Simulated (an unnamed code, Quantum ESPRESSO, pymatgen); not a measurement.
## TiO2 (Rutile): a ladder of relaxations against experiment

The experiment: a structure determination of TiO2 (Rutile) (American Mineralogist 80 448 1995; from the Crystallography Open Database) gives coordinates of symmetry P4_2/mnm and, in the standard setting, a = 4.5922 Å, c = 2.9574 Å, at 300 K. Of 7 other database entries left by a screen for date, conditions and known doubts (one for each paper, copies merged, outliers from papers on other subjects dropped), 7 agree within 0.3 % on the edges; their volumes differ by -0.1 to +0.1 %. The database also has entries of this formula in I4_1/amd, Pbca and Pbcn, which weren't examined. The calculations give a static lattice, without the thermal and zero-point expansion that the measured cell holds, so a cell somewhat smaller than measured can be the better one. How near does each level of theory come, and at what cost?

Calculated with the unnamed code; plane-wave DFT, scalar-relativistic, without spin-orbit coupling; levels PBE, LDA, RPBE, r2SCAN, PBE-D4 and r2SCAN+rVV10, program as each step says.

**1. Set-up**

Symmetry: P4_2/mnm, No. 136, tetragonal system. Conventional cell: a = 4.592 Å, b = 4.592 Å, c = 2.957 Å, α = 90.00°, β = 90.00°, γ = 90.00°. Nearest to Ti lie 6 O at 1.95 to 1.98 Å. O has 3 Ti at 1.95 to 1.98 Å nearest. Farther neighbours and most contacts between anions are not listed.

**2. PBE, the base run**

The work starts with PBE at the base settings of this series. The cutoff is 420 eV.

input.yaml reads:

```yaml
crystal:
  lattice:
    - [4.5922, 0.0, 0.0]
    - [0.0, 4.5922, 0.0]
    - [0.0, 0.0, 2.9574]
  atoms:
    - { symbol: Ti, position: [0.0, 0.0, 0.0] }
    - { symbol: Ti, position: [0.5, 0.5, 0.5] }
    - { symbol: O, position: [0.30496, 0.30496, 0.0] }
    - { symbol: O, position: [0.19504, 0.80496, 0.5] }
    - { symbol: O, position: [0.69504, 0.69504, 0.0] }
    - { symbol: O, position: [0.80496, 0.19504, 0.5] }
kpoints:
  mp_grid: { grid: [6, 6, 9] }
scf:
  occupations: { method: fermi_dirac, width: 0.05 }
hamiltonian:
  xc: pbe
  pseudopotentials: { kind: paw, paw: { folder: soft_1 } }
relax:
  f_tol: 0.01
  max_steps: 60
  cell: { stress_tol: 0.02 }
output:
  forces: true
  stress: true
  write_density: true
  write_potential: true
  elf: true
  volumetric_format: npy
```

Launch:

```sh
$ dft run input.yaml --threads 4 --pin off --max-ram 10240MiB --backend cpu --events-out ev --progress --plain --runs-dir out
```

Numbers of over 12 decimals in the logs are rounded to 6 here.

The log of the run:

```text
Engine: dft, x86_64-unknown-linux-gnu
Pseudopotentials: kind: paw
Pseudopotential: Ti, paw, valence charge 12, recommended cutoff 420 eV (normal), soft_1/Ti.paw
Pseudopotential: O, paw, valence charge 6, recommended cutoff 420 eV (normal), soft_1/O.paw
Functional definition: PBE
  parameter kappa = 0.804
  parameter beta = 0.066725
  exchange = pbe_x(kappa = kappa, mu = beta*pi^2/3)
  correlation = pbe_c(beta = beta)
Crystal: 6 atoms, lattice volume = 62.367 Å³
Basis set: ecut = 420 eV, 1217 PW (Γ), exchange–correlation on 64×64×40 points (8 copies of the dense FFT grid, shifted against one another)
Bands: 30, of which v1, the nominal top of the filled ones, is band 24 counted from 1 (23 counted from 0)
Symmetry: 16 space group operations
Space group: P42/mnm (ITA 136), of the structure as read, at distance tolerance 4.0e-5 Å
k-points: 50 of 324
Non-local potential: Ti, projectors of the file, l = 0: 3, l = 1: 2, l = 2: 3, l = 3: 1
Non-local potential: O, projectors of the file, l = 0: 2, l = 1: 2, l = 2: 1
PAW form: soft (Blöchl's): semilocal exchange-correlation on the pseudo side does not see the compensation charge
PAW one-centre angular grid: Ti, 590 points (default); XC on 64 Gauss nodes
PAW one-centre angular grid: O, 110 points (default); XC on 64 Gauss nodes
Initial density: superposition of atomic densities (chi_scale 0.1, normalization cell, long waves kept (reshape's long-wave potential 0.00 eV rms))
Initial wavefunctions: pseudopotential atomic-orbital guess
Functional: x = pbe(κ = 0.804, μ = 0.219515), c = pbe(β = 0.066725)
SCF iter   1: F=—  HF=-7277.523484 eV  |F-HF|=—  |Δ(HF+E_count)|=         —  Δρ=6.57e-2  dr2=2.62e0  ethr=3.10e-3  ⟨swp⟩=5.1  Hψ=5059  notcnv=0
preconditioner: auto → Resta (q_TF=auto, 2.612 Å⁻¹)  ε∞=8.5  [insulator: Δε(μ)=2.159 eV  Ē_g=9.709 eV  σ=0.050 eV  W_gap=1.00  n_scr=18 (ndim 8)  ℏωp=26.6 eV  f_vac=0.000  D(μ)=0.00/eV (n_scr^D=0)  ε∞_Penn≈8.5]
SCF iter   2: F=—  HF=-7277.302703 eV  |F-HF|=—  |Δ(HF+E_count)|=   2.21e-1  Δρ=3.43e-2  dr2=6.93e-1  ethr=3.10e-3  ⟨swp⟩=2.9  Hψ=2837  notcnv=0  defer=61
SCF iter   3: F=—  HF=-7277.281753 eV  |F-HF|=—  |Δ(HF+E_count)|=   2.09e-2  Δρ=8.20e-3  dr2=4.75e-2  ethr=1.44e-3  ⟨swp⟩=2.7  Hψ=2448  notcnv=0  defer=61
SCF iter   4: F=—  HF=-7277.291474 eV  |F-HF|=—  |Δ(HF+E_count)|=   9.72e-3  Δρ=1.95e-3  dr2=2.93e-3  ethr=9.90e-5  ⟨swp⟩=2.0  Hψ=2483  notcnv=0  defer=60
SCF iter   5: F=—  HF=-7277.293469 eV  |F-HF|=—  |Δ(HF+E_count)|=   1.99e-3  Δρ=3.62e-4  dr2=8.64e-5  ethr=6.11e-6  ⟨swp⟩=2.0  Hψ=2024  notcnv=0  defer=60
SCF iter   6: F=—  HF=-7277.293596 eV  |F-HF|=—  |Δ(HF+E_count)|=   1.27e-4  Δρ=1.01e-4  dr2=6.63e-6  ethr=1.80e-7  ⟨swp⟩=2.1  Hψ=2283  notcnv=0  defer=60
SCF iter   7: F=—  HF=-7277.293603 eV  |F-HF|=—  |Δ(HF+E_count)|=   6.80e-6  Δρ=2.85e-5  dr2=5.04e-7  ethr=1.38e-8  ⟨swp⟩=2.0  Hψ=2088  notcnv=0  defer=60
SCF iter   8: F=-7277.293603 eV  HF=-7277.293603 eV  |F-HF|=1.19e-8  |Δ(HF+E_count)|=   4.85e-7  Δρ=5.76e-6  dr2=1.36e-8  ethr=2.08e-10  ⟨swp⟩=8.0  Hψ=8855  notcnv=0
SCF 1 converged in 8 iterations: F = -7277.293603 eV  dr2 = 1.36e-8
  greatest PAW one-centre occupation: 0.999 electrons in one spin orbital (limit 2), on the Ti atom at site 0 (counted from 0), in its partial waves of l = 0
relax step   1: F+E_penalty+E_count = -7277.29360307 eV  Δ(F+E_penalty+E_count) = +0.000e0 eV  max|allowed force component| = 7.110e-2 eV/Å  Δτ_max = 0.0000 Å  P = +5.394 GPa  Ω = 62.367 Å³  (8 SCF iters, dr2 threshold 1.00e-7 eV, accepted)
[... from here on, the SCF cycles and remarks between the steps are left out ...]
relax step   2: F+E_penalty+E_count = -7277.31371374 eV  Δ(F+E_penalty+E_count) = -2.011e-2 eV  max|allowed force component| = 3.073e-2 eV/Å  Δτ_max = 0.0033 Å  P = +1.469 GPa  Ω = 63.395 Å³  energy of the carried Pulay correction = -2.783e-3 eV  (6 SCF iters, dr2 threshold 6.00e-7 eV, accepted)
relax step   3: F+E_penalty+E_count = -7277.31480435 eV  Δ(F+E_penalty+E_count) = -1.091e-3 eV  max|allowed force component| = 1.650e-2 eV/Å  Δτ_max = 0.0028 Å  P = -0.046 GPa  Ω = 63.829 Å³  energy of the carried Pulay correction = -3.943e-3 eV  (5 SCF iters, dr2 threshold 6.00e-7 eV, accepted)
relax step   4: F+E_penalty+E_count = -7277.31487508 eV  Δ(F+E_penalty+E_count) = -7.072e-5 eV  max|allowed force component| = 1.427e-2 eV/Å  Δτ_max = 0.0003 Å  P = -0.064 GPa  Ω = 63.851 Å³  energy of the carried Pulay correction = -4.003e-3 eV  (4 SCF iters, dr2 threshold 3.64e-7 eV, accepted)
relax step   5: F+E_penalty+E_count = -7277.31492127 eV  Δ(F+E_penalty+E_count) = -4.620e-5 eV  max|allowed force component| = 1.115e-4 eV/Å  Δτ_max = 0.0011 Å  P = +0.000 GPa  Ω = 63.859 Å³  energy of the carried Pulay correction = -4.023e-3 eV  (5 SCF iters, dr2 threshold 1.03e-7 eV, accepted)
relax step   6: F+E_penalty+E_count = -7277.31973824 eV  Δ(F+E_penalty+E_count) = -4.817e-3 eV  max|allowed force component| = 8.701e-5 eV/Å  Δτ_max = 0.0000 Å  P = +0.137 GPa  Ω = 63.859 Å³  stress off target by 1.65e-1 GPa  SCF on the basis re-selected at this cell (its energy is not comparable with the rows above)  (7 SCF iters)
relax step   7: F+E_penalty+E_count = -7277.31963971 eV  Δ(F+E_penalty+E_count) = +9.853e-5 eV  max|allowed force component| = 8.307e-7 eV/Å  Δτ_max = 0.0002 Å  P = +0.004 GPa  Ω = 63.904 Å³  energy of the carried Pulay correction = -1.239e-4 eV  (4 SCF iters, dr2 threshold 6.80e-8 eV, accepted)
relax step   8: F+E_penalty+E_count = -7277.31976071 eV  Δ(F+E_penalty+E_count) = -1.210e-4 eV  max|allowed force component| = 2.500e-6 eV/Å  Δτ_max = 0.0000 Å  P = +0.005 GPa  Ω = 63.904 Å³  stress off target by 7.55e-3 GPa  SCF on the basis re-selected at this cell (its energy is not comparable with the rows above)  (7 SCF iters)
basis re-selected at this cell: Δ(F+E_penalty+E_count) = -1.210e-4 eV, ΔP = +0.002 GPa vs the last step (what re-selecting the basis moved, of the pressure what is left beyond the Pulay correction that the steps carried, after the strain that the cell walked since its last selection, with what the two solves' SCF thresholds leave and, on support functions, any second-order correction that the steps lacked; it is no m [...]
SCF converged after 7 iterations
Free energy (F): -7277.319761 eV
Harris-Foulkes:  -7277.319761 eV  (|F-HF|=1.82e-12)
Internal energy: -7277.319761 eV  (E = F + TS)
E sigma→0 (E₀):  -7277.319761 eV
Fermi energy:    9.591124 eV
--- Per-component energies (eV) ---
  E_band       = -410.525213
  E_kinetic    = 1229.526577
  E_local      = -3238.569610  (includes V_loc(G=0)·N_el)
  E_nonlocal   = 322.467906
  E_hartree    = 1222.852724
  E_xc         = -519.999297
  E_vxc        = -658.052107  (∫ρ·V_xc dr)
  E_paw        = -2729.333277  (= ΣΔE_a)
  E_vpaw       = -511.606401  (= ΣTr[D̂ρ^β])
  E_aug_tail   = 0.002983  (compensation charges beyond the density's cutoff)
  E_ewald      = -3564.267766
  E_smearing   = -0.000000  (= −TS)
  E_closure    = 0.000000  (closes the sum)
  Σ components = -7277.319761   (vs F -7277.319761, Δ=0.00e0)
--- Forces (eV/Å), atoms counted from 1 ---
  atom   1  Ti    -0.00000000     0.00000000     0.00000000
  atom   2  Ti    -0.00000000     0.00000000     0.00000000
  atom   3  O      0.00000250     0.00000250    -0.00000000
  atom   4  O     -0.00000250     0.00000250    -0.00000000
  atom   5  O     -0.00000250    -0.00000250     0.00000000
  atom   6  O      0.00000250    -0.00000250     0.00000000
  max |Σ_I F_I| component: 4.15e-18 eV/Å
--- Stress (GPa, compression-positive) ---
        0.007552       0.000000       0.000000
        0.000000       0.007552       0.000000
        0.000000       0.000000       0.000241
  P = ⅓ Tr σ = 0.0051 GPa (0.051 kbar)
--- Band table (eV; the first three rows and the last of 50) ---
  k-point 0: bands = [... 20 lower, 8.0295, 8.2636, 8.2636, 8.6821, 10.5457, 10.8298, 11.0981, 11.1742, ... 2 higher]
  k-point 1: bands = [... 20 lower, 7.5240, 8.0221, 8.0221, 8.6349, 10.8425, 10.9464, 11.0114, 11.3261, ... 2 higher]
  k-point 2: bands = [... 20 lower, 6.8599, 7.4242, 7.4242, 8.3920, 10.8911, 11.1571, 11.3654, 11.6786, ... 2 higher]
  k-point 49: bands = [... 20 lower, 7.4425, 7.4425, 7.9868, 7.9868, 11.2872, 11.2872, 11.8355, 11.8355, ... 2 higher]
--- Relaxed structure (6 steps of the walk, 6 accepted, 2 SCFs on fresh bases) ---
  F+E_penalty+E_count = -7277.31976071 eV   max|allowed force component| = 2.500e-6 eV/Å   (the final SCF, on the basis selected at the relaxed cell)
  cell:  # Å, volume = 63.9041 Å³
    - [4.643526, 0.0, 0.0]
    - [0.0, 4.643526, 0.0]
    - [0.0, 0.0, 2.963690]
  atoms:
    - { symbol: Ti, position: [0, 0, 0.0] }
    - { symbol: Ti, position: [0.5, 0.5, 0.500000] }
    - { symbol: O, position: [0.305120, 0.305120, 0.0] }
    - { symbol: O, position: [0.194880, 0.805120, 0.500000] }
    - { symbol: O, position: [0.694880, 0.694880, 0.0] }
    - { symbol: O, position: [0.805120, 0.194880, 0.500000] }
```

Run time: 5.7 s. Hardware: 4 threads of Intel Xeon 6975P-C (Granite Rapids), shared host; peak memory 0.48 GiB; 21 s of CPU time.

Step by step:

```
step  energy less that of the first step (eV)  largest force component (eV/Å)  pressure (GPa)  volume (Å³)
   1                                   0.0000                          0.0711            5.39        62.37
   2                                  -0.0201                          0.0307            1.47        63.40
   3                                  -0.0212                          0.0165           -0.05        63.83
   4                                  -0.0213                          0.0143           -0.06        63.85
   5                                  -0.0213                          0.0001            0.00        63.86
  6*                                  -0.0261                          0.0001            0.14        63.86
   7                                  -0.0260                          0.0000            0.00        63.90
  8*                                  -0.0262                          0.0000            0.01        63.90
```

Relaxation steps marked * repeat the geometry before them on a plane-wave basis chosen anew for their cell, so energy and pressure can jump there.

The run keeps the 16 symmetry operations that it works with, so distortions that break them were not tested.

```
conventional cell, symmetrised  before  after  change
                         a (Å)   4.592  4.644  +1.1 %
                         b (Å)   4.592  4.644  +1.1 %
                         c (Å)   2.957  2.964  +0.2 %
              volume (Å³/atom)   10.39  10.65  +2.5 %
```

Final coordinates:

```xyz
6
Lattice="4.6435 0.0000 0.0000 0.0000 4.6435 0.0000 0.0000 0.0000 2.9637" Properties=species:S:1:pos:R:3 pbc="T T T"
Ti    0.0000    0.0000    0.0000
Ti    2.3218    2.3218    1.4818
O     1.4168    1.4168    0.0000
O     0.9049    3.7386    1.4818
O     3.2267    3.2267    0.0000
O     3.7386    0.9049    1.4818
```

Conventional cell: a = 4.6435 Å (+1.12 %), c = 2.9637 Å (+0.21 %); volume 10.651 Å³ an atom.

PBE: volume error +2.5 %.

Valence density in the ab plane at fractional z = 0.000, with atoms of Ti and O within 0.2 Å of it. It is the smooth field of the valence electrons, not physical close to the nuclei.

Ten even steps from '0' (0 e/Å³) to '9' (11 e/Å³), each cell a mean:
```
84100000000026
31000000000002
00000000122100
00000000255200
00000000255200
00000000122100
00000000000000
00001100000000
00034310000000
00147410000000
00024300000000
10001000000001
63000000000014
96100000000038
```
Columns run along a (4.6 Å), rows up along b (4.6 Å). Atoms in or near the plane, at fractional coordinates: Ti at (0.00, 0.00), O at (0.31, 0.31), O at (0.69, 0.69).

ELF in the ab plane at fractional z = 0.000, with atoms of Ti and O within 0.2 Å of it. It is the smooth field of the valence electrons, not physical close to the nuclei.

Ten even steps from '0' (0.02) to '9' (0.80), each cell a mean:
```
88500000242279
85100004798437
21000017999942
00000039966982
00000028966994
00011115999972
00356522589740
03899962123100
16997895100000
16984796100000
02898995100000
64389983000015
98426630000158
79601100000288
```
Columns run along a (4.6 Å), rows up along b (4.6 Å). Atoms in or near the plane, at fractional coordinates: Ti at (0.00, 0.00), O at (0.31, 0.31), O at (0.69, 0.69).

**3. LDA**

The local density approximation comes next; it usually gives cells that are too small.

Changes to input.yaml since step 2:

```diff
@@ -17,4 +17,4 @@
 hamiltonian:
-  xc: pbe
-  pseudopotentials: { kind: paw, paw: { folder: soft_1 } }
+  xc: lda
+  pseudopotentials: { kind: paw, paw: { folder: soft_1 }, xc_functional: pbe }
 relax:
@@ -26,5 +26 @@
   stress: true
-  write_density: true
-  write_potential: true
-  elf: true
-  volumetric_format: npy
```

The log of the run:

```text
[...]
Crystal: 6 atoms, lattice volume = 62.367 Å³
Basis set: ecut = 420 eV, 1217 PW (Γ)
Bands: 30, of which v1, the nominal top of the filled ones, is band 24 counted from 1 (23 counted from 0)
Symmetry: 16 space group operations
[...]
k-points: 50 of 324
[...]
cell:  # Å, volume = 60.3710 Å³
    - [4.548963, 0.0, 0.0]
    - [0.0, 4.548963, 0.0]
    - [0.0, 0.0, 2.917450]
  atoms:
    - { symbol: Ti, position: [0, 0, 0.0] }
    - { symbol: Ti, position: [0.5, 0.5, 0.5] }
    - { symbol: O, position: [0.303944, 0.303944, 0.0] }
    - { symbol: O, position: [0.196056, 0.803944, 0.5] }
    - { symbol: O, position: [0.696056, 0.696056, 0.0] }
    - { symbol: O, position: [0.803944, 0.196056, 0.5] }
[key lines of the parts left out:]
SCF converged after 8 iterations
Free energy (F): -7130.418426 eV
Fermi energy:    10.090021 eV
P = ⅓ Tr σ = -0.0046 GPa (-0.046 kbar)
```

Wall time 4.9 s (4 threads); peak memory 0.46 GiB; 17 s of CPU time.

The PAW files were generated with PBE; the program regenerates their frozen core and local potential for this functional.

Conventional cell: a = 4.5490 Å (-0.94 %), c = 2.9175 Å (-1.35 %); volume 10.062 Å³ an atom.

LDA: volume error -3.2 %, against +2.5 % for PBE; the edges move by 2.04 % at most.

**4. RPBE**

RPBE strengthens the exchange enhancement, which loosens bonds further than PBE does.

Changes to input.yaml since step 3:

```diff
@@ -17,4 +17,4 @@
 hamiltonian:
-  xc: lda
-  pseudopotentials: { kind: paw, paw: { folder: soft_1 }, xc_functional: pbe }
+  xc: rpbe
+  pseudopotentials: { kind: paw, paw: { folder: soft_1 } }
 relax:
```

The log of the run:

```text
[...]
Crystal: 6 atoms, lattice volume = 62.367 Å³
Basis set: ecut = 420 eV, 1217 PW (Γ), exchange–correlation on 64×64×40 points (8 copies of the dense FFT grid, shifted against one another)
Bands: 30, of which v1, the nominal top of the filled ones, is band 24 counted from 1 (23 counted from 0)
Symmetry: 16 space group operations
[...]
k-points: 50 of 324
[...]
cell:  # Å, volume = 65.4673 Å³
    - [4.687537, 0, 0.0]
    - [0, 4.687537, 0.0]
    - [0.0, 0.0, 2.979443]
  atoms:
    - { symbol: Ti, position: [0, 0, 0.0] }
    - { symbol: Ti, position: [0.5, 0.5, 0.500000] }
    - { symbol: O, position: [0.305928, 0.305928, 0.0] }
    - { symbol: O, position: [0.194072, 0.805928, 0.500000] }
    - { symbol: O, position: [0.694072, 0.694072, 0.0] }
    - { symbol: O, position: [0.805928, 0.194072, 0.500000] }
[key lines of the parts left out:]
SCF converged after 7 iterations
Free energy (F): -7292.882787 eV
Fermi energy:    9.375889 eV
P = ⅓ Tr σ = 0.0033 GPa (0.033 kbar)
```

The job ended after 6.3 s (4 threads; peak memory 0.47 GiB).

Conventional cell: a = 4.6875 Å (+2.08 %), c = 2.9794 Å (+0.75 %); volume 10.911 Å³ an atom.

RPBE: volume error +5.0 %, against +2.5 % for PBE; the edges move by 0.95 % at most.

**5. r2SCAN**

The meta-GGA r2SCAN adds the kinetic-energy density and is more flexible than a GGA; it wants a higher cutoff. The cutoff is 500 eV.

Changes to input.yaml since step 4:

```diff
@@ -17,3 +17,3 @@
 hamiltonian:
-  xc: rpbe
+  xc: r2scan
   pseudopotentials: { kind: paw, paw: { folder: soft_1 } }
```

The log of the run:

```text
[...]
Crystal: 6 atoms, lattice volume = 62.367 Å³
Basis set: ecut = 500 eV, 1559 PW (Γ), exchange–correlation on 144×144×96 points (64 copies of the dense FFT grid, shifted against one another)
Bands: 30, of which v1, the nominal top of the filled ones, is band 24 counted from 1 (23 counted from 0)
Symmetry: 16 space group operations
[...]
k-points: 50 of 324
[...]
cell:  # Å, volume = 62.4431 Å³
    - [4.597554, 0, 0.0]
    - [0, 4.597554, 0.0]
    - [0.0, 0.0, 2.954139]
  atoms:
    - { symbol: Ti, position: [0, 0, 0.0] }
    - { symbol: Ti, position: [0.5, 0.5, 0.5] }
    - { symbol: O, position: [0.304631, 0.304631, 0.0] }
    - { symbol: O, position: [0.195369, 0.804631, 0.5] }
    - { symbol: O, position: [0.695369, 0.695369, 0.0] }
    - { symbol: O, position: [0.804631, 0.195369, 0.5] }
[key lines of the parts left out:]
SCF converged after 6 iterations
Free energy (F): -7292.574490 eV
Fermi energy:    9.806814 eV
P = ⅓ Tr σ = -0.0021 GPa (-0.021 kbar)
```

Elapsed: 8 s, on 4 threads; peak memory 0.63 GiB; 29 s of CPU time.

The PAW files were generated with PBE; the program regenerates their frozen core for this functional.

Conventional cell: a = 4.5976 Å (+0.12 %), c = 2.9541 Å (-0.11 %); volume 10.407 Å³ an atom.

r2SCAN: volume error +0.1 %, against +2.5 % for PBE; the edges move by 0.99 % at most.

[end of part 1 of 2]

[Logs are printed without paths, hosts, clocks, repeated set-up lines and the standing remarks that a program may print on its own settings, such as how far it seeks lower states.]

[Hosts, paths, dates, database ids (printed as entryN), source tags and the programs' standing remarks are cut or masked in the printed files.]

[Quantum ESPRESSO's closing line is left out.]

[This study's Quantum ESPRESSO runs used version 7.5.]
